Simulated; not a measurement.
**WS2 (2H monolayer): the gap up the ladder of methods**

Aim: the gap of WS2 (2H monolayer) at several levels of theory on one structure, with the time that each takes.

Calculated with an electronic-structure code; density functionals, hybrids and G0W0, plane waves, PAW.

**The experiments to reproduce.**

- Gap 2.4 eV: quasiparticle gap, n=1 energy plus inferred exciton binding energy; reflectance contrast spectroscopy with empirical scaling; 70 K; monolayer (exfoliated uncapped monolayer on fused silica) on fused silica (“Coulomb engineering of the bandgap and excitons in two-dimensional materials”, 2017, pmc:5418602).

- Gap 2.72 eV: quasiparticle gap from STS in WS2 area away from isolated Mo atoms; STS; 87 K; monolayer on graphite (“Microscopic basis for the band engineering of Mo1−xWxS2-based heterojunction”, 2015, pmc:4595798).

- Gap 2.14 eV: transport (quasiparticle) gap of monolayer from electron and hole threshold voltage difference; ionic liquid gated FET transport; 240 K; monolayer (exfoliated monolayer on SiO2/Si covered by DEME-TFSI ionic liquid) (“Mono- and Bilayer WS2 Light-Emitting Transistors”, 2014, arxiv:1403.7551).

- Gap 2.73 eV: single-particle (quasiparticle) direct gap at K; two-photon photoluminescence excitation; monolayer (mechanically exfoliated monolayer) (“Exciton Binding Energy of Monolayer WS2”, 2014, arxiv:1403.5108).

- Gap 2 eV: optical gap from PL, approximate; photoluminescence; monolayer (sulfurized MBE-grown WO3 monolayer on sapphire) on Al2O3 (“Surface enhanced Raman scattering of monolayer MX2 with metallic nano particles”, 2016, pmc:4960528).

This is a selection; 30 further reports are not listed.

## Step 1: The starting structure

The cell holds 3 atoms: 1 W and 2 S. Cell: a = 3.126 Å, b = 3.126 Å, c = 29.400 Å, α = 90.0°, β = 90.0°, γ = 120.0°. It derives from S2W1. Vacuum lies along c.

The structure was relaxed with LDA. The runs that relaxed it are not among those shown. Spin-orbit coupling is left out unless a step names it. The Coulomb interaction is cut off across the vacuum.

## Step 2: LDA on the 9×9×1 mesh

The cheap functional maps the bands first; the places of the edges decide which points the dearer methods must see.

This step: DFT, LDA, plane waves, PAW; PAW set soft_1.

The input, input.yaml:

```yaml
crystal:
  lattice:
    - [3.1256831857, 0.0, 0.0]
    - [-1.5628415929, 2.706921043, 0.0]
    - [0.0, 0.0, 29.4]
  atoms:
    - { symbol: W, position: [0.3333333333, 0.6666666667, 0.5] }
    - { symbol: S, position: [0.6666666667, 0.3333333333, 0.5530747806] }
    - { symbol: S, position: [0.6666666667, 0.3333333333, 0.4469252194] }
  periodic: [true, true, false]
kpoints:
  mp_grid: { grid: [9, 9, 1] }
  band_path:
    path:
      - [0, 0, 0]
      - [0.5, 0, 0]
      - [0.3333333333333, 0.3333333333333, 0]
      - [0, 0, 0]
    npoints: 10
hamiltonian:
  xc: lda
  pseudopotentials: { kind: paw, paw: { folder: soft_1 }, xc_functional: pbe }
scf:
  occupations: { method: fermi_dirac, width: 0.02 }
  n_extra_bands: 5
output:
  eigenvalues: true
  forces: true
  stress: true
  write_density: true
  write_potential: true
  elf: true
  volumetric_format: npy
```

The run is started by

```
dft run input.yaml --threads 2 --pin off --max-ram 92160MiB --backend cuda --events-out ev --progress --plain --runs-dir out --devices 1 --max-vram 13GiB
```

Numbers of over 12 decimals in the logs are rounded to 6 here.

The log of the run:

```text
scf.n_extra_bands = 5 over 13 filled bands (N_el = 26.0): the run solves 18 bands
GPUs: using 1 of 1 available (devices: 1).
Engine: dft, x86_64-unknown-linux-gnu
Pseudopotentials: kind: paw
Pseudopotential: W, paw, valence charge 14, recommended cutoff 420 eV (normal), soft_1/W.paw
Pseudopotential: S, paw, valence charge 6, recommended cutoff 420 eV (normal), soft_1/S.paw
Functional definition: SPW92
  exchange = slater_x
  correlation = pw_c
device memory: the entry about to start is reckoned to put 1.6 GiB on a device that reports 52.3 GiB free (of which the cap on the GPU budget leaves the run 13.0 GiB)
GPU FFT provider: cuFFT
GPU libraries: cuBLAS 13.8.2, cuFFT 12.4.0, cuSOLVER 12.3.4
Crystal: 3 atoms, lattice volume = 248.753 Å³
Basis set: ecut = 420 eV, 4815 PW (Γ)
Bands: 18, of which v1, the nominal top of the filled ones, is band 13 counted from 1 (12 counted from 0)
Symmetry: 12 space group operations
Space group: P-6m2 (ITA 187), of the structure as read, at distance tolerance 6.3e-5 Å
k-points: 12 of 81 (time reversal used)
Non-local potential: W, projectors of the file, l = 0: 3, l = 1: 2, l = 2: 2, l = 3: 1
Non-local potential: S, projectors of the file, l = 0: 2, l = 1: 2, l = 2: 1
PAW form: soft (Blöchl's): semilocal exchange-correlation on the pseudo side does not see the compensation charge
PAW frozen core: W, regenerated for the run's functional, and the local potential with it (the file was generated under x = pbe(κ = 0.804, μ = 0.219515), c = pbe(β = 0.066725))
PAW frozen core: S, regenerated for the run's functional, and the local potential with it (the file was generated under x = pbe(κ = 0.804, μ = 0.219515), c = pbe(β = 0.066725))
PAW one-centre angular grid: W, 590 points (default); XC on 64 Gauss nodes
PAW one-centre angular grid: S, 110 points (default); XC on 64 Gauss nodes
Initial density: superposition of atomic densities (neutral atoms: chi_scale 0, normalization atom)
Initial wavefunctions: pseudopotential atomic-orbital guess
GPU buffer pool allocated for 115200 grid points (all kernels)
GPU transforms: local potential and band sums: pruned to the plane-wave sphere, on 24×24×200
Functional: x = slater, c = lda
SCF iter   1: F=—  HF=-11872.892751 eV  |F-HF|=—  |Δ(HF+E_count)|=         —  Δρ=2.04e-2  dr2=1.31e0  ethr=3.10e-3  ⟨swp⟩=19.8  Hψ=2639  notcnv=0
preconditioner: auto → none  [insulator: Δε(μ)=1.905 eV  Ē_g=9.800 eV  σ=0.020 eV  W_gap=1.00  n_scr=16 (ndim 8)  ℏωp=10.0 eV  f_vac=0.756  D(μ)=0.00/eV (n_scr^D=0)  ε∞_Penn≈2.0]
SCF iter   2: F=—  HF=-11872.459551 eV  |F-HF|=—  |Δ(HF+E_count)|=   4.33e-1  Δρ=7.84e-3  dr2=1.51e-1  ethr=3.10e-3  ⟨swp⟩=4.8  Hψ=658  notcnv=0  defer=12
SCF iter   3: F=—  HF=-11872.457567 eV  |F-HF|=—  |Δ(HF+E_count)|=   1.98e-3  Δρ=5.69e-3  dr2=2.18e-1  ethr=5.79e-4  ⟨swp⟩=4.4  Hψ=554  notcnv=0  defer=12
SCF iter   4: F=—  HF=-11872.425351 eV  |F-HF|=—  |Δ(HF+E_count)|=   3.22e-2  Δρ=3.14e-3  dr2=2.93e-2  ethr=5.79e-4  ⟨swp⟩=4.0  Hψ=471  notcnv=0  defer=12
SCF iter   5: F=—  HF=-11872.420718 eV  |F-HF|=—  |Δ(HF+E_count)|=   4.63e-3  Δρ=8.78e-4  dr2=3.24e-3  ethr=1.13e-4  ⟨swp⟩=3.4  Hψ=416  notcnv=0  defer=12
SCF iter   6: F=—  HF=-11872.420267 eV  |F-HF|=—  |Δ(HF+E_count)|=   4.51e-4  Δρ=1.26e-4  dr2=2.42e-5  ethr=1.25e-5  ⟨swp⟩=3.5  Hψ=477  notcnv=0  defer=12
SCF iter   7: F=—  HF=-11872.420384 eV  |F-HF|=—  |Δ(HF+E_count)|=   1.17e-4  Δρ=5.96e-5  dr2=1.52e-5  ethr=9.32e-8  ⟨swp⟩=3.4  Hψ=502  notcnv=0  defer=12
SCF iter   8: F=—  HF=-11872.420381 eV  |F-HF|=—  |Δ(HF+E_count)|=   2.78e-6  Δρ=1.34e-5  dr2=7.41e-7  ethr=5.86e-8  ⟨swp⟩=3.1  Hψ=349  notcnv=0  defer=12
SCF iter   9: F=-11872.420381 eV  HF=-11872.420381 eV  |F-HF|=4.20e-9  |Δ(HF+E_count)|=   8.40e-8  Δρ=2.04e-6  dr2=7.42e-9  ethr=3.85e-10  ⟨swp⟩=29.7  Hψ=2774  notcnv=0
SCF 1 converged in 9 iterations: F = -11872.420381 eV  dr2 = 7.42e-9
[...]
device memory: the entry about to start is reckoned to put 1.5 GiB on a device that reports 56.5 GiB free (of which the cap on the GPU budget leaves the run 13.0 GiB)
NSCF: frozen V_eff on 31 k-points, pencils in batches of 32, up to order 80
WARN: The output density's exchange-correlation potential varies sharply where the density is thin. Do not read a vacuum level from v_tot or v_xc, or from such a field of the output density. On a cell that repeats whose density bears no net charge and no dipole along the vacuum's axis use v_es (v_loc + v_h of the components); under efield.dipole_correction with no amplitude use v_es + v_field, which holds any externa [...]
SCF converged after 9 iterations
Free energy (F): -11872.420381 eV
Harris-Foulkes:  -11872.420381 eV  (|F-HF|=4.20e-9)
Internal energy: -11872.420381 eV  (E = F + TS)
E sigma→0 (E₀):  -11872.420381 eV
Fermi energy:    -4.951645 eV
--- Per-component energies (eV) ---
  E_band       = -628.346806
  E_kinetic    = 638.060617
  E_local      = -44355.673411  (includes V_loc(G=0)·N_el)
  E_nonlocal   = 51.940287
  E_hartree    = 21812.244019
  E_xc         = -443.634060
  E_vxc        = -399.175976  (∫ρ·V_xc dr)
  E_paw        = -9478.432268  (= ΣΔE_a)
  E_vpaw       = -187.986266  (= ΣTr[D̂ρ^β])
  E_aug_tail   = 0.000151  (compensation charges beyond the density's cutoff)
  E_ewald      = 19902.484639
  E_core_change = 0.589645  (= ΣΔE_core)
  E_smearing   = -0.000000  (= −TS)
  E_closure    = -0.000000  (closes the sum)
  Σ components = -11872.420381   (vs F -11872.420381, Δ=0.00e0)
--- Forces (eV/Å), atoms counted from 1 ---
  atom   1  W      0.00000000     0.00000000     0.00000000
  atom   2  S      0.00000000    -0.00000000     0.00411744
  atom   3  S      0.00000000    -0.00000000    -0.00411744
  max |Σ_I F_I| component: 9.71e-17 eV/Å
--- 2D stress c σ (N/m, compression-positive) ---
        0.000040       0.000000       0.000000
        0.000000       0.000040       0.000000
        0.000000       0.000000       0.000000
  P = ½ c Tr σ = 0.0000 N/m
--- Band table (eV; the first three rows and the last of 12) ---
  k-point 0: bands = [... 9 lower, -8.1458, -7.5042, -7.5042, -6.0993, -2.8920, -2.8920, -2.6973, -2.6973, ... 1 higher]
  k-point 1: bands = [... 9 lower, -8.5999, -7.8299, -7.2640, -6.1880, -3.2207, -3.0494, -2.8895, -2.5073, ... 1 higher]
  k-point 2: bands = [... 9 lower, -8.4790, -8.0434, -7.4652, -6.6931, -3.6480, -3.2028, -2.8096, -1.7777, ... 1 higher]
  k-point 11: bands = [... 9 lower, -9.8085, -9.2477, -8.3240, -5.9448, -3.9582, -2.6470, -1.7030, -0.0554, ... 1 higher]
```

Wall time 8.8 s (1 × NVIDIA H100 80GB HBM3 (shared by 6 runs) with 2 threads of AMD EPYC 7R13 (Zen 3), shared host); peak memory 0.93 GiB; 4.5 s of CPU time.

Numbers from this step:

| Quantity | Value |
| --- | --- |
| filled bands | 13 |
| gap | 1.987 eV |
| valence top at | K |
| conduction bottom at | K |
| least direct gap | 1.987 eV |
| cell height | 29.40 Å |
| thickness between outer atoms | 3.121 Å |
| ionisation potential (top face) | 5.945 eV |
| electron affinity (top face) | 3.958 eV |

The gap is direct, at (0.333, 0.333, 0.000).

## Step 3: LDA+SOC on the 9×9×1 mesh

Spin-orbit coupling can split or shift the edges; a non-collinear run measures by how much.

This step: DFT, LDA with spin-orbit coupling, plane waves, PAW; PAW set soft_1.

input.yaml, the sections that differ from step 2:

```yaml
kpoints:
  mp_grid: { grid: [9, 9, 1] }
  band_path:
    path: [[0.0, 0.0, 0.0], [0.5, 0.0, 0.0], [0.3333333333, 0.3333333333, 0.0]]
    npoints: 1
hamiltonian:
  xc: lda
  pseudopotentials: { kind: paw_fr, paw: { folder: soft_1 }, xc_functional: pbe }
scf:
  occupations: { method: fixed }
  n_extra_bands: 10
magnetization:
  noncollinear: true
  spin_orbit: true
# crystal, output: as in step 2
```

The log of the run:

```text
[...]
GPUs: using 1 of 1 available (devices: 1).
[...]
non-collinear run that drives no moment, with spin-orbit: no starting moment large enough to seed its density (crystal.atoms[].spin), no starting occupations that ask for one, no magnetisation constraint and no magnetic field, so the semilocal B_xc is pinned to zero
[...]
GPU FFT provider: cuFFT
GPU libraries: cuBLAS 13.8.2, cuFFT 12.4.0, cuSOLVER 12.3.4
Crystal: 3 atoms, lattice volume = 248.753 Å³
Basis set: ecut = 420 eV, 4815 PW (Γ)
Bands: 36, of which v1, the nominal top of the filled ones, is band 26 counted from 1 (25 counted from 0)
Symmetry: 12 space group operations + 12 with time reversal
[...]
k-points: 12 of 81 (time reversal used)
Projection manifold: j_resolved (fully-relativistic pseudo-atomic orbitals)
[...]
Fermi energy:    -5.727494 eV
[...]
--- Forces (eV/Å), atoms counted from 1 ---
  atom   1  W      0.00000000     0.00000000     0.00000000
  atom   2  S      0.00000000    -0.00000000     0.00412597
  atom   3  S      0.00000000     0.00000000    -0.00412597
  max |Σ_I F_I| component: 9.71e-17 eV/Å
--- 2D stress c σ (N/m, compression-positive) ---
       -0.036786       0.000000       0.000000
       -0.000000      -0.036786       0.000000
        0.000000       0.000000       0.000000
  P = ½ c Tr σ = -0.0368 N/m
--- Band table (eV; the first three rows and the last of 12) ---
  k-point 0: bands = [... 22 lower, -7.3896, -7.3896, -6.0647, -6.0647, -2.9703, -2.9703, -2.9025, -2.9025, ... 6 higher]
  k-point 1: bands = [... 22 lower, -7.2645, -7.2645, -6.1608, -6.1608, -3.2856, -3.2856, -3.0078, -3.0078, ... 6 higher]
  k-point 2: bands = [... 22 lower, -7.4645, -7.4645, -6.6696, -6.6696, -3.6930, -3.6930, -3.1714, -3.1714, ... 6 higher]
  k-point 11: bands = [... 22 lower, -8.3632, -8.2936, -6.1446, -5.7275, -3.9997, -3.9613, -2.6588, -2.6116, ... 6 higher]
[key lines of the parts left out:]
SCF converged after 10 iterations
Magnetization: |M| = 0.0000 μB,  M = (+0.0000, +0.0000, +0.0000) μB
Free energy (F): -11896.067912 eV
```

The job ended after 7.3 s (1 × NVIDIA H100 80GB HBM3 (shared by 6 runs) with 2 threads; peak memory 1 GiB; 6.9 s of CPU time).

This step gave:

* gap: 1.728 eV
* valence top at: K
* conduction bottom at: K
* least direct gap: 1.728 eV
* cell height: 29.40 Å
* thickness between outer atoms: 3.121 Å
* ionisation potential (top face): 5.727 eV
* electron affinity (top face): 4.000 eV

The gap stands −0.26 eV against LDA.

## Step 4: HSE06 on the 9×9×1 mesh

The screened hybrid is the usual rung above semilocal functionals: a quarter of exact exchange, cut off beyond a few ångström.

This step: DFT, HSE06, plane waves, PAW; PAW set soft_1.

input.yaml, the sections that differ from step 3:

```yaml
hamiltonian:
  xc: hse06
  pseudopotentials: { kind: paw, paw: { folder: soft_1 } }
scf:
  occupations: { method: fixed }
  n_extra_bands: 5
output:
  eigenvalues: true
# crystal, kpoints: as in step 3
# magnetization: removed
```

The log of the run:

```text
[...]
GPUs: using 1 of 1 available (devices: 1).
[...]
davidson cushion auto → on  (no smearing: the cushion is to keep the highest requested band from converging to the state above it; pin scf.eigensolver.cushion to override)
[...]
GPU FFT provider: cuFFT
GPU libraries: cuBLAS 13.8.2, cuFFT 12.4.0, cuSOLVER 12.3.4
Crystal: 3 atoms, lattice volume = 248.753 Å³
Basis set: ecut = 420 eV, 4815 PW (Γ)
[...]
k-point 0: bands = [... 9 lower, -8.7157, -7.8981, -7.8981, -6.2728, -2.2983, -2.2983, -2.1485, -2.1485, ... 1 higher]
  k-point 1: bands = [... 9 lower, -9.1799, -8.2614, -7.7345, -6.3934, -2.6958, -2.4364, -2.3607, -1.8711, ... 1 higher]
  k-point 2: bands = [... 9 lower, -8.9950, -8.5787, -8.0064, -6.9746, -3.1418, -2.6938, -2.1546, -1.0546, ... 1 higher]
  k-point 11: bands = [... 9 lower, -10.6307, -9.9319, -8.9845, -6.0883, -3.5738, -1.9442, -1.0068, 0.8916, ... 1 higher]
  the weakly bound empty levels are not read free of the cell's end (exact_exchange)
[key lines of the parts left out:]
Free energy (F): -12194.490731 eV
Fermi energy:    -6.088329 eV
```

Wall time 17 s (1 × NVIDIA H100 80GB HBM3 (shared by 6 runs) with 2 threads); peak memory 1.5 GiB.

Numbers from this step:

```
gap                             : 2.515 eV
valence top at                  : K
conduction bottom at            : K
least direct gap                : 2.515 eV
ionisation potential (top face) : 6.088 eV
electron affinity (top face)    : 3.574 eV
```

The gap stands +0.53 eV against LDA.

## Step 5: G0W0@LDA, 9×9×1 mesh, 366 empty bands, screening to 75 eV, PAW set soft_1 files

G0W0 replaces the xc potential by the self-energy, built once from these orbitals. Only a window of levels is corrected, while the sums run over the empty bands that the input names. This step takes PAW set soft_1 files.

This step: G0W0 on LDA, plane waves, PAW; PAW set soft_1.

The input, input.yaml:

```yaml
crystal:
  lattice:
    - [3.1256831857, 0.0, 0.0]
    - [-1.5628415929, 2.706921043, 0.0]
    - [0.0, 0.0, 29.4]
  atoms:
    - { symbol: W, position: [0.3333333333, 0.6666666667, 0.5] }
    - { symbol: S, position: [0.6666666667, 0.3333333333, 0.5530747806] }
    - { symbol: S, position: [0.6666666667, 0.3333333333, 0.4469252194] }
  periodic: [true, true, false]
kpoints:
  mp_grid: { grid: [9, 9, 1] }
hamiltonian:
  xc: lda
  pseudopotentials: { kind: paw, paw: { folder: soft_1 }, xc_functional: pbe }
scf:
  occupations: { method: fixed }
  convergence: { dr2_threshold: 1.0e-10 }
gw:
  n_empty_bands: 366
  ecut_chi: 75.0
  qp_bands: [v2, c2]
  qp_kpoints: band_edges
  screening: { model: contour_deformation }
```

The log of the run:

```text
GPUs: using 1 of 1 available (devices: 1).
[...]
GPU FFT provider: cuFFT
GPU libraries: cuBLAS 13.8.2, cuFFT 12.4.0, cuSOLVER 12.3.4
Crystal: 3 atoms, lattice volume = 248.753 Å³
Basis set: ecut = 420 eV, 4815 PW (Γ)
Bands: 17, of which v1, the nominal top of the filled ones, is band 13 counted from 1 (12 counted from 0)
Symmetry: 12 space group operations
[...]
k-points: 12 of 81 (time reversal used)
[...]
1    15     -3.0494   -13.6270    -4.0217   -18.5933  0.7497    -2.0822    -2.1050  root
[...]
11    12     -8.3241   -19.9656     2.7494   -16.9072  0.7093    -8.6362    -8.6330  root
    11    13     -5.9449   -18.8980     0.4317   -18.5275  0.7480    -5.8837    -5.8836  root
    11    14     -3.9583   -15.8565    -3.5446   -20.3254  0.7495    -3.0155    -3.0341  root
    11    15     -2.6471   -11.9680    -4.2344   -17.1294  0.7480    -1.6959    -1.7201  root
[key lines of the parts left out:]
SCF converged after 11 iterations
Free energy (F): -11872.420381 eV
Fermi energy:    -5.944872 eV
```

Wall time 42 s (1 × NVIDIA H100 80GB HBM3 (shared by 6 runs) with 2 threads); peak memory 1.7 GiB.

Numbers from this step:

```
bands summed                                 : 379
plane waves in the screening matrix          : 353
G0W0 gap on the mesh                         : 2.850 eV
k of the valence top                         : 0.3333, 0.3333, 0
k of the conduction bottom                   : 0.3333, 0.3333, 0
starting gap on the mesh                     : 1.987 eV
least direct G0W0 gap on the computed points : 2.850 eV
```

The gap on the mesh goes from 1.99 eV to 2.85 eV, a correction of +0.86 eV. Between the two edge states, bare exchange in place of the xc potential would open the gap by 4.84 eV, and correlation takes back 3.98 eV.

## Step 6: All levels together

Times are wall times on 1 × NVIDIA H100 80GB HBM3 (shared by 6 runs) with 2 threads of AMD EPYC 7R13 (Zen 3), shared host, good to a factor of about two. G0W0 rows are gaps on the mesh, lowered by the amount that the mesh misses the start's edges, a rough step that assumes the same correction there, and left as they are where G0W0 moved an edge. Each GW time includes its own self-consistent start, and the row with a band path holds that path's cost.

| level | mesh | empty bands, cutoff | gap (eV) | least direct gap (eV) | time |
| --- | --- | --- | --- | --- | --- |
| LDA | 9×9×1 | - | 1.99 | 1.99 | 8.8 s |
| LDA+SOC | 9×9×1 | - | 1.73 | 1.73 | 7.3 s |
| HSE06 | 9×9×1 | - | 2.51 | 2.51 | 17 s |
| G0W0@LDA | 9×9×1 | 366, 75 eV | 2.85 | - | 42 s |

## Step 7: Results

| Property | Result |
| --- | --- |
| LDA | 1.99 eV |
| LDA+SOC | 1.73 eV |
| HSE06 | 2.51 eV |
| G0W0@LDA | 2.85 eV (379 bands) |
| how G0W0 is read | gap on the mesh, lowered by the amount that the mesh misses the start's edges, a rough step that assumes the same correction there |
| known limits | not at the basis limit; coarse mesh for a sheet; no spin-orbit coupling |

No functional comes within 0.25 eV of G0W0@LDA. Of the functionals, HSE06 lies nearest G0W0@LDA (−0.33 eV), at 0.41 times its time. Spin-orbit coupling changes the LDA gap by −0.26 eV; only rows marked SOC hold it. Against experiment, by G0W0@LDA: the gap of 2.85 eV lies +0.45 eV from the measured 2.4 eV (electronic, 70 K, on fused silica, 2017); the gap of 2.85 eV lies +0.13 eV from the measured 2.72 eV (electronic, 87 K, on graphite, 2015); the gap of 2.85 eV lies +0.71 eV from the measured 2.14 eV (transport, 240 K, 2014); the direct gap of 2.85 eV lies +0.12 eV from the measured 2.73 eV (electronic, 2014); the direct gap of 2.85 eV lies +0.85 eV from the measured 2 eV (exciton, on Al2O3, 2016). An exciton line or allowed optical edge lies below the quasiparticle gap by the binding energy; a forbidden edge can push the onset above it. The computed sheet is free-standing; a substrate or cover screens it further and lowers both gap and binding, while the exciton line moves little. The calculation has static nuclei and no excitons; a measured gap holds zero-point and thermal motion, which mostly lowers it. With atoms this heavy the missing spin-orbit coupling can matter too. Bands and cutoff are finite, so the gap is not at the basis limit. The miss can reach some tenths of an eV and take either sign; the mesh is an error of its own. The mesh in the plane is coarse for a sheet; gap and any exciton binding can still move on denser ones.

[Paths, hosts, dates, memory and timing lines, banners, echoed tables and standing remarks are left out of the program output.]

[Logs are printed without paths, hosts, clocks, repeated set-up lines and the standing remarks that a program may print on its own settings, such as how far it seeks lower states.]

[Runs of the session that timed out or met a known fault of the program may be left out.]

[Cells called generated may have been cut or substituted from an entry of the Crystallography Open Database or the Materials Project.]

[Hosts, paths, dates, database ids (printed as entryN), source tags and the programs' standing remarks are cut or masked in the printed files.]
